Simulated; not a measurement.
# MgF2 (Sellaite, P4_2/mnm) under biaxial strain in the (001) plane, that of a and b

Aim: how do the optical modes of MgF2 (Sellaite, P4_2/mnm) shift and split under this strain?

Calculated with an electronic-structure code; DFT PBEsol, scalar-relativistic, plane waves, PAW; PAW set soft_1.

Most raw output is cut from this account.

## (1) The structure

The structure is tetragonal, space group P4_2/mnm (No. 136). Conventional cell: a = 4.625 Å, b = 4.625 Å, c = 3.052 Å, α = 90.00°, β = 90.00°, γ = 90.00°. Nearest to F lie 3 Mg at 1.98 to 2.00 Å. Mg has 6 F at 1.98 to 2.00 Å nearest. Farther neighbours and most contacts between anions are not listed.

## (2) Bringing the structure to rest

Harmonic phonons are second derivatives at a point where the forces vanish, and they are wanted at zero stress, so atoms and cell are relaxed first.

File input.yaml:

```yaml
crystal:
  lattice:
    - [4.625, 0.0, 0.0]
    - [0.0, 4.625, 0.0]
    - [0.0, 0.0, 3.052]
  atoms:
    - { symbol: F, position: [0.303, 0.303, 0.0] }
    - { symbol: F, position: [0.197, 0.803, 0.5] }
    - { symbol: F, position: [0.697, 0.697, 0.0] }
    - { symbol: F, position: [0.803, 0.197, 0.5] }
    - { symbol: Mg, position: [0.0, 0.0, 0.0] }
    - { symbol: Mg, position: [0.5, 0.5, 0.5] }
kpoints:
  mp_grid: { grid: [6, 6, 8] }
hamiltonian:
  xc: pbesol
  pseudopotentials: { kind: paw, paw: { folder: soft_1 }, xc_functional: pbe }
scf:
  occupations: { method: gaussian, width: 0.02 }
output:
  forces: true
  stress: true
  eigenvalues: true
  write_density: true
  write_potential: true
  elf: true
  volumetric_format: npy
relax:
  adjacent_minimum: "off"
  f_tol: 0.005
  max_steps: 80
  cell: { stress_tol: 0.05 }
```

On the command line:

```bash
$ dft run input.yaml --threads 4 --pin off --max-ram 16384MiB --backend cpu --events-out ev --progress --plain --runs-dir out
```

Elapsed: 7 s, on 4 threads of Arm Neoverse V2, shared host; peak memory 0.36 GiB; 26 s of CPU time.

Step by step:

```tsv
step	energy less that of the first step (eV)	largest force component (eV/Å)	pressure (GPa)	volume (Å³)
1	0.0000	0.0094	1.01	65.28
2	-0.0006	0.0066	0.64	65.51
3	-0.0004	0.0015	0.01	65.90
4*	-0.0021	0.0015	0.07	65.90
5	-0.0020	0.0005	0.00	65.95
6*	-0.0021	0.0005	0.00	65.95
```

Relaxation steps marked * repeat the geometry before them on a plane-wave basis chosen anew for their cell, so energy and pressure can jump there.

The run keeps the 16 symmetry operations that it works with, so distortions that break them were not tested.

```tsv
conventional cell, symmetrised	before	after	change
a (Å)	4.625	4.640	+0.3 %
b (Å)	4.625	4.640	+0.3 %
c (Å)	3.052	3.063	+0.4 %
volume (Å³/atom)	10.88	10.99	+1.0 %
```

Final coordinates:

```xyz
6
Lattice="4.6401 0.0000 0.0000 0.0000 4.6401 0.0000 0.0000 0.0000 3.0631" Properties=species:S:1:pos:R:3 pbc="T T T"
F     1.4077    1.4077    0.0000
F     0.9123    3.7278    1.5315
F     3.2323    3.2323    0.0000
F     3.7278    0.9123    1.5315
Mg    0.0000    0.0000    0.0000
Mg    2.3200    2.3200    1.5315
```

This step gave:

```yaml
pressure: 0.003174 GPa
gap_on_the_k_mesh: 6.886 eV
volume_per_atom: 10.99 Å³
```

Valence density in the ab plane at fractional z = 0.000, with atoms of F and Mg within 0.2 Å of it. It is the smooth field of the valence electrons, not physical close to the nuclei.

Ten steps, logarithmic in the rise over the least value, from '0' (0 e/Å³) to '9' (25 e/Å³), each cell a mean:
```
96200000000148
53000000122224
00000001355421
00000002588520
00000002578520
00000001355310
00011101122100
00134320000000
01367631000000
01478741000000
01367631000000
21234310000002
75111100000036
97200000000059
```
Columns run along a (4.6 Å), rows up along b (4.6 Å). Atoms in or near the plane, at fractional coordinates: F at (0.30, 0.30), F at (0.70, 0.70), Mg at (0.00, 0.00).

ELF in the ab plane at fractional z = 0.000, with atoms of F and Mg within 0.2 Å of it. It is the smooth field of the valence electrons, not physical close to the nuclei.

Values, 14 rows by 14 columns, each cell a mean:
```
0.23 0.31 0.12 0.01 0.02 0.01 0.01 0.06 0.20 0.30 0.26 0.08 0.20 0.29
0.26 0.17 0.03 0.02 0.02 0.01 0.04 0.30 0.57 0.69 0.69 0.43 0.13 0.20
0.04 0.02 0.02 0.02 0.02 0.02 0.12 0.55 0.77 0.79 0.79 0.77 0.43 0.08
0.03 0.02 0.02 0.02 0.01 0.03 0.20 0.67 0.79 0.64 0.62 0.79 0.69 0.26
0.03 0.01 0.01 0.02 0.02 0.03 0.17 0.63 0.77 0.65 0.64 0.79 0.69 0.30
0.02 0.01 0.03 0.07 0.10 0.07 0.08 0.40 0.71 0.77 0.79 0.77 0.57 0.20
0.01 0.06 0.22 0.41 0.48 0.35 0.12 0.11 0.40 0.63 0.67 0.55 0.30 0.06
0.03 0.27 0.60 0.76 0.78 0.74 0.51 0.12 0.08 0.17 0.20 0.12 0.04 0.01
0.08 0.45 0.75 0.78 0.69 0.75 0.74 0.35 0.07 0.03 0.03 0.02 0.01 0.01
0.09 0.49 0.78 0.73 0.52 0.69 0.78 0.48 0.10 0.02 0.01 0.02 0.02 0.02
0.04 0.31 0.73 0.79 0.73 0.78 0.76 0.41 0.07 0.02 0.02 0.02 0.02 0.01
0.15 0.11 0.35 0.73 0.78 0.75 0.60 0.22 0.03 0.01 0.02 0.02 0.03 0.12
0.29 0.25 0.11 0.31 0.49 0.45 0.27 0.06 0.01 0.01 0.02 0.02 0.17 0.31
0.13 0.29 0.15 0.04 0.09 0.08 0.03 0.01 0.02 0.03 0.03 0.04 0.26 0.23
```
Columns run along a (4.6 Å), rows up along b (4.6 Å). Atoms in or near the plane, at fractional coordinates: F at (0.30, 0.30), F at (0.70, 0.70), Mg at (0.00, 0.00).

Electrostatic potential energy in the ab plane at fractional z = 0.000, with atoms of F and Mg within 0.2 Å of it. With pseudopotentials it is smooth inside the atoms' cores, unlike the true potential.

Values in eV, 14 rows by 14 columns, each cell a mean:
```
-63 -49 -13   3   8  10  11  11  10   9   6   0 -26 -60
-33 -18  -1   6   8  10  10  11   9   5   3   3  -7 -26
 -2   1   5   7   9  10  10  10  -3 -21 -24  -8   3   0
  6   7   8   9   9   9   9   6 -21 -39 -40 -24   3   6
  9   9   9  10   9   9   8   5 -21 -38 -39 -21   5   9
 10  10  10  10   9   8   8   7  -4 -21 -21  -3   9  10
 11  11  10  10   9   8   7   7   7   5   6  10  11  11
 11  11   9  -1 -10  -4   6   7   8   8   9  10  10  11
 10  10   1 -26 -36 -28  -4   8   8   9   9  10  10  10
  8   8  -7 -35 -42 -36 -10   9   9   9   9   9   8   8
  3   4  -2 -27 -35 -26  -1  10  10  10   9   7   6   3
-17  -7   1  -2  -7   1   9  10  10   9   8   5  -1 -13
-56 -37  -7   4   8  10  11  11  10   9   7   1 -18 -49
-63 -56 -17   3   8  10  11  11  10   9   6  -2 -33 -63
```
Columns run along a (4.6 Å; values clipped at the 3rd and 97th percentile), rows up along b (4.6 Å). Atoms in or near the plane, at fractional coordinates: F at (0.30, 0.30), F at (0.70, 0.70), Mg at (0.00, 0.00).

In this step the volume went from 10.88 to 10.99 Å³/atom.

## (3) Tight relaxation

Phonons need small forces and stress, so the relaxation is finished with tight tolerances on 8×8×8 k points.

File input.yaml:

```yaml
crystal:
  lattice:
    - [4.6400766831, 0.0, 0.0]
    - [0.0, 4.6400766831, 0.0]
    - [0.0, 0.0, 3.0630690202]
  atoms:
    - { symbol: F, position: [0.3033886964, 0.3033886964, 0.0] }
    - { symbol: F, position: [0.1966113036, 0.8033886964, 0.5] }
    - { symbol: F, position: [0.6966113036, 0.6966113036, 0.0] }
    - { symbol: F, position: [0.8033886964, 0.1966113036, 0.5] }
    - { symbol: Mg, position: [0.0, 0.0, 0.0] }
    - { symbol: Mg, position: [0.5, 0.5, 0.5] }
kpoints:
  mp_grid: { grid: [8, 8, 8] }
hamiltonian:
  xc: pbesol
  pseudopotentials: { kind: paw, paw: { folder: soft_1 }, xc_functional: pbe }
scf:
  occupations: { method: fixed }
output:
  forces: true
  stress: true
  eigenvalues: true
relax:
  adjacent_minimum: "off"
  f_tol: 0.001
  max_steps: 60
  cell: { stress_tol: 0.01 }
```

Wall time 3.8 s (4 threads); peak memory 0.39 GiB; 14 s of CPU time.

Little changed from the start: no atom moved by 0.005 Å and no cell edge by 0.1 %.

Numbers from this step:

```yaml
pressure: 0.002435 GPa
```

The largest force component left is 0.53 meV/Å and the pressure is 0.002 GPa, within the tolerances set. The cell now holds 10.99 Å³/atom.

## (4) Modes at rest

The modes at rest are the reference of the series, and the response to a field gives the dielectric tensor and the Born charges.

Changes to input.yaml since step 3:

```diff
@@ -20,9 +20,6 @@
 output:
-  forces: true
-  stress: true
   eigenvalues: true
-relax:
-  adjacent_minimum: "off"
-  f_tol: 0.001
-  max_steps: 60
-  cell: { stress_tol: 0.01 }
+phonons:
+  method: dfpt
+  dielectric: true
+  rigid_motions: translations
```

Run time: 82 s. Hardware: 4 threads; peak memory 1.9 GiB; 5.2 min of CPU time.

Numbers from this step:

* sum-rule residual before enforcement: 4.07e-5 eV/Å²
* miss of the charge sum rule: 2.26e-6 e
* point group: 4/mmm
* highest optical mode at the zone centre (no LO-TO term): 499.6 cm⁻¹
* lowest optical zone-centre mode: 84.51 cm⁻¹
* mean high-frequency dielectric constant: 2.039
* largest Born charge (third of the trace): 2.010 e
* mean static dielectric constant: 5.434
* top of the zone-centre spectrum with the field: 604.6 cm⁻¹

Without the LO-TO term. Patterns of degenerate modes are one choice out of their space. The modes at Γ (shares of kinetic energy by element, %):

```tsv
mode	frequency (cm⁻¹)	symmetry	F %	Mg %
1	0.0	acoustic	61	39
2	0.0	acoustic	61	39
3	0.0	acoustic	61	39
4	84.5	B1g	100	0
5	198.5	B1u	45	55
6	233.7	Eu	72	28
7	233.7	Eu	72	28
8	285.6	not assigned	100	0
9	285.6	not assigned	100	0
10	285.7	not assigned	100	0
11	394.5	A2u	39	61
12	396.1	A1g	100	0
13	402.1	Eu	4	96
14	402.1	Eu	4	96
15	416.8	B1u	55	45
16	443.1	Eu	63	37
17	443.1	Eu	63	37
18	499.6	B2g	100	0
```

Displacements in mode 4 (84.5 cm⁻¹), the largest set to 1:
```
F1  -1.00  1.00  0.00
F2   1.00  1.00  0.00
F3   1.00 -1.00  0.00
F4  -1.00 -1.00  0.00
Mg5  0.00  0.00  0.00
Mg6  0.00  0.00  0.00
```

Displacements in mode 11 (394.5 cm⁻¹), the largest set to 1:
```
F1   0.00  0.00 -0.64
F2   0.00  0.00 -0.64
F3   0.00  0.00 -0.64
F4   0.00  0.00 -0.64
Mg5  0.00  0.00  1.00
Mg6  0.00  0.00  1.00
```

Optical modes at the zone centre, without and with the macroscopic field of the longitudinal modes; each column is sorted by frequency, so a row need not hold one and the same mode. Modes with and without the field, by row:

```tsv
rank among optical modes	no field (cm⁻¹)	q along (1, 0, 0) (cm⁻¹)	q along (0, 0, 1) (cm⁻¹)
1	84.5	84.5	84.5
2	198.5	198.5	198.5
3	233.7	233.7	233.7
4	233.7	284.8	233.7
5	285.6	285.6	285.6
6	285.6	285.6	285.6
7	285.7	285.7	285.7
8	394.5	394.5	396.1
9	396.1	396.1	402.1
10	402.1	402.1	402.1
11	402.1	407.7	416.8
12	416.8	416.8	443.1
13	443.1	443.1	443.1
14	443.1	499.6	499.6
15	499.6	602.8	604.6
```

Born charge (rows field, columns displacement) (e), principal values of the symmetric part by kind of site:

```tsv
atom	atoms with these values	low	middle	high	mean
F1	4	-1.20	-1.04	-0.78	-1.01
Mg5	2	1.93	2.02	2.07	2.01
```

In full for Mg5:

```
1.98 0.05 0.00
0.05 1.98 0.00
0.00 0.00 2.07
```

High-frequency dielectric tensor:

```
2.03 0.00 0.00
0.00 2.03 0.00
0.00 0.00 2.06
```

Static dielectric tensor (ions relaxed, fixed cell):

```
5.73 0.00 0.00
0.00 5.73 0.00
0.00 0.00 4.85
```

Transverse modes. Infrared lines, with heights relative to the strongest:

```tsv
position (cm⁻¹)	lines merged	relative intensity
84	1	0.0
198	1	0.0
234	1	51
286	2	0.0
394	1	91
396	1	0.0
402	1	17
417	1	0.0
443	1	100
500	1	0.0
```

Before it was imposed, the acoustic sum rule was missed by 4.1e-5 eV/Å² and the charge sum rule by 2.3e-6 e. Small misses are needed for a sound result but don't prove that mesh and cutoff are converged. The lowest optical mode is real, 84.5 cm⁻¹.

## (5) Relaxation of a member: biaxial strain of +4 % in the (001) plane, that of a and b

The cell takes a biaxial strain of +4 % in the (001) plane, that of a and b. The strained lengths are held, while the rest of the cell and the atoms relax.

input.yaml, the sections that differ from step 4:

```yaml
crystal:
  lattice:
    - [4.8256797503, 0.0, 0.0]
    - [0.0, 4.8256797503, 0.0]
    - [0.0, 0.0, 3.0114601875]
  atoms:
    - { symbol: F, position: [0.3039923025, 0.3039923025, 0.0] }
    - { symbol: F, position: [0.1960076975, 0.8039923025, 0.5] }
    - { symbol: F, position: [0.6960076975, 0.6960076975, 0.0] }
    - { symbol: F, position: [0.8039923025, 0.1960076975, 0.5] }
    - { symbol: Mg, position: [0.0, 0.0, 0.0] }
    - { symbol: Mg, position: [0.5, 0.5, 0.5] }
output:
  forces: true
  stress: true
  eigenvalues: true
relax:
  adjacent_minimum: "off"
  f_tol: 0.001
  max_steps: 60
  cell: { stress_tol: 0.01, fix: [a, b, gamma] }
# kpoints, hamiltonian, scf: as in step 4
# phonons: removed
```

Wall time 12 s (4 threads); peak memory 0.41 GiB; 47 s of CPU time.

Step by step:

```tsv
step	energy less that of the first step (eV)	largest force component (eV/Å)	pressure (GPa)	volume (Å³)
1	0.0000	0.0330	-4.66	70.13
2	-0.0010	0.0296	-4.47	70.00
3	-0.0022	0.0057	-4.10	69.80
4	-0.0022	0.0006	-4.09	69.81
5*	-0.0015	0.0007	-4.12	69.81
6	-0.0015	0.0000	-4.10	69.80
7*	-0.0015	0.0000	-4.10	69.80
```

Relaxation steps marked * repeat the geometry before them on a plane-wave basis chosen anew for their cell, so energy and pressure can jump there.

Forces are held to the 16 operations that the run works with; a distortion that breaks them can't arise in this run.

```tsv
conventional cell, symmetrised	before	after	change
a (Å)	4.826	4.826	-0.0 %
b (Å)	4.826	4.826	-0.0 %
c (Å)	3.011	2.997	-0.5 %
volume (Å³/atom)	11.69	11.63	-0.5 %
```

Final coordinates:

```xyz
6
Lattice="4.8257 0.0000 0.0000 0.0000 4.8257 0.0000 0.0000 0.0000 2.9971" Properties=species:S:1:pos:R:3 pbc="T T T"
F     1.4699    1.4699    0.0000
F     0.9429    3.8828    1.4986
F     3.3557    3.3557    0.0000
F     3.8828    0.9429    1.4986
Mg    0.0000    0.0000    0.0000
Mg    2.4128    2.4128    1.4986
```

This step gave:

```yaml
pressure: -4.097 GPa
gap_on_the_k_mesh: 6.606 eV
volume_per_atom: 11.63 Å³
```

The largest force component left is 0.0041 meV/Å.

## (6) Zone-centre modes of the member: biaxial strain of +4 % in the (001) plane, that of a and b

The zone-centre modes follow for biaxial strain of +4 % in the (001) plane, that of a and b, with the response to a field.

input.yaml, the sections that differ from step 5:

```yaml
crystal:
  lattice:
    - [4.8256797503, 0.0, 0.0]
    - [0.0, 4.8256797503, 0.0]
    - [0.0, 0.0, 2.997143472]
  atoms:
    - { symbol: F, position: [0.3046082477, 0.3046082477, 0.0] }
    - { symbol: F, position: [0.1953917523, 0.8046082477, 0.5] }
    - { symbol: F, position: [0.6953917523, 0.6953917523, 0.0] }
    - { symbol: F, position: [0.8046082477, 0.1953917523, 0.5] }
    - { symbol: Mg, position: [0.0, 0.0, 0.0] }
    - { symbol: Mg, position: [0.5, 0.5, 0.5] }
output:
  eigenvalues: true
phonons:
  method: dfpt
  dielectric: true
  rigid_motions: translations
# kpoints, hamiltonian, scf: as in step 5
# relax: removed
```

It took 93 s on 4 threads; peak memory 2 GiB; 6 min of CPU time.

This step gave:

```
sum-rule residual before enforcement                    : 4.56e-5 eV/Å²
miss of the charge sum rule                             : 2.55e-5 e
highest optical mode at the zone centre (no LO-TO term) : 453.8 cm⁻¹
lowest optical zone-centre mode                         : 108.5 cm⁻¹
mean high-frequency dielectric constant                 : 2.020
largest Born charge (third of the trace)                : 2.019 e
mean static dielectric constant                         : 5.858
top of the zone-centre spectrum with the field          : 592.4 cm⁻¹
```

Without the LO-TO term. Patterns of degenerate modes are one choice out of their space. The modes at Γ (shares of kinetic energy by element, %):

```tsv
mode	frequency (cm⁻¹)	symmetry	F %	Mg %
1	0.0	acoustic	61	39
2	0.0	acoustic	61	39
3	0.0	acoustic	61	39
4	108.5	B1g	100	0
5	186.9	B1u	49	51
6	239.4	Eu	71	29
7	239.4	Eu	71	29
8	273.6	Eg	100	0
9	273.6	Eg	100	0
10	276.9	A2g	100	0
11	301.9	Eu	32	68
12	301.9	Eu	32	68
13	341.4	A1g	100	0
14	389.7	A2u	39	61
15	399.6	B1u	51	49
16	437.3	Eu	36	64
17	437.3	Eu	36	64
18	453.8	B2g	100	0
```

Transverse modes. Lines of the infrared spectrum (strongest = 100):

```tsv
position (cm⁻¹)	label	relative intensity
108	B1g	0.0
187	B1u	0.0
239	Eu	61
274	Eg	0.0
277	A2g	0.0
302	Eu	77
341	A1g	0.0
390	A2u	100
400	B1u	0.0
437	Eu	54
454	B2g	0.0
```

Without the LO-TO term the lowest optical mode is real, 108 cm⁻¹, and the highest lies at 453.8 cm⁻¹.

## (7) Relaxation of a member: biaxial strain of -4 % in the (001) plane, that of a and b

The cell takes a biaxial strain of -4 % in the (001) plane, that of a and b. The strained lengths are held, while the rest of the cell and the atoms relax.

input.yaml, the sections that differ from step 6:

```yaml
crystal:
  lattice:
    - [4.4544736159, 0.0, 0.0]
    - [0.0, 4.4544736159, 0.0]
    - [0.0, 0.0, 3.1285020219]
  atoms:
    - { symbol: F, position: [0.3042914632, 0.3042914632, 0.0] }
    - { symbol: F, position: [0.1957085368, 0.8042914632, 0.5] }
    - { symbol: F, position: [0.6957085368, 0.6957085368, 0.0] }
    - { symbol: F, position: [0.8042914632, 0.1957085368, 0.5] }
    - { symbol: Mg, position: [0.0, 0.0, 0.0] }
    - { symbol: Mg, position: [0.5, 0.5, 0.5] }
output:
  forces: true
  stress: true
  eigenvalues: true
relax:
  adjacent_minimum: "off"
  f_tol: 0.001
  max_steps: 60
  cell: { stress_tol: 0.01, fix: [a, b, gamma] }
# kpoints, hamiltonian, scf: as in step 6
# phonons: removed
```

Elapsed: 11 s, on 4 threads; peak memory 0.38 GiB; 41 s of CPU time.

The steps of the relaxation:

```tsv
step	energy less that of the first step (eV)	largest force component (eV/Å)	pressure (GPa)	volume (Å³)
1	0.0000	0.0157	6.46	62.08
2	-0.0010	0.0017	6.08	62.25
3	-0.0012	0.0026	5.44	62.55
4	-0.0012	0.0004	5.44	62.55
5*	-0.0026	0.0004	5.49	62.55
6	-0.0025	0.0001	5.45	62.57
7*	-0.0026	0.0002	5.45	62.57
```

Relaxation steps marked * repeat the geometry before them on a plane-wave basis chosen anew for their cell, so energy and pressure can jump there.

Forces are held to the 16 operations that the run works with; a distortion that breaks them can't arise in this run.

```tsv
conventional cell, symmetrised	before	after	change
a (Å)	4.454	4.454	+0.0 %
b (Å)	4.454	4.454	+0.0 %
c (Å)	3.129	3.153	+0.8 %
volume (Å³/atom)	10.35	10.43	+0.8 %
```

The relaxed structure:

```cif
data_structure
_symmetry_space_group_name_H-M 'P 1'
_symmetry_Int_Tables_number 1
_cell_length_a 4.4545
_cell_length_b 4.4545
_cell_length_c 3.1532
_cell_angle_alpha 90.000
_cell_angle_beta 90.000
_cell_angle_gamma 90.000
_cell_volume 62.57
loop_
_atom_site_label
_atom_site_type_symbol
_atom_site_fract_x
_atom_site_fract_y
_atom_site_fract_z
_atom_site_occupancy
F1 F 0.30482 0.30482 0.00000 1
F2 F 0.19518 0.80482 0.50000 1
F3 F 0.69518 0.69518 0.00000 1
F4 F 0.80482 0.19518 0.50000 1
Mg5 Mg 0.00000 0.00000 0.00000 1
Mg6 Mg 0.50000 0.50000 0.50000 1
```

This step gave:

```yaml
pressure: 5.451 GPa
gap_on_the_k_mesh: 7.142 eV
volume_per_atom: 10.43 Å³
```

The largest force component left is 0.15 meV/Å.

(Part 1 of 2 ends here.)

[Logs are printed without paths, hosts, clocks, repeated set-up lines and the standing remarks that a program may print on its own settings, such as how far it seeks lower states.]

[Hosts, paths, dates, database ids (printed as entryN), source tags and the programs' standing remarks are cut or masked in the printed files.]
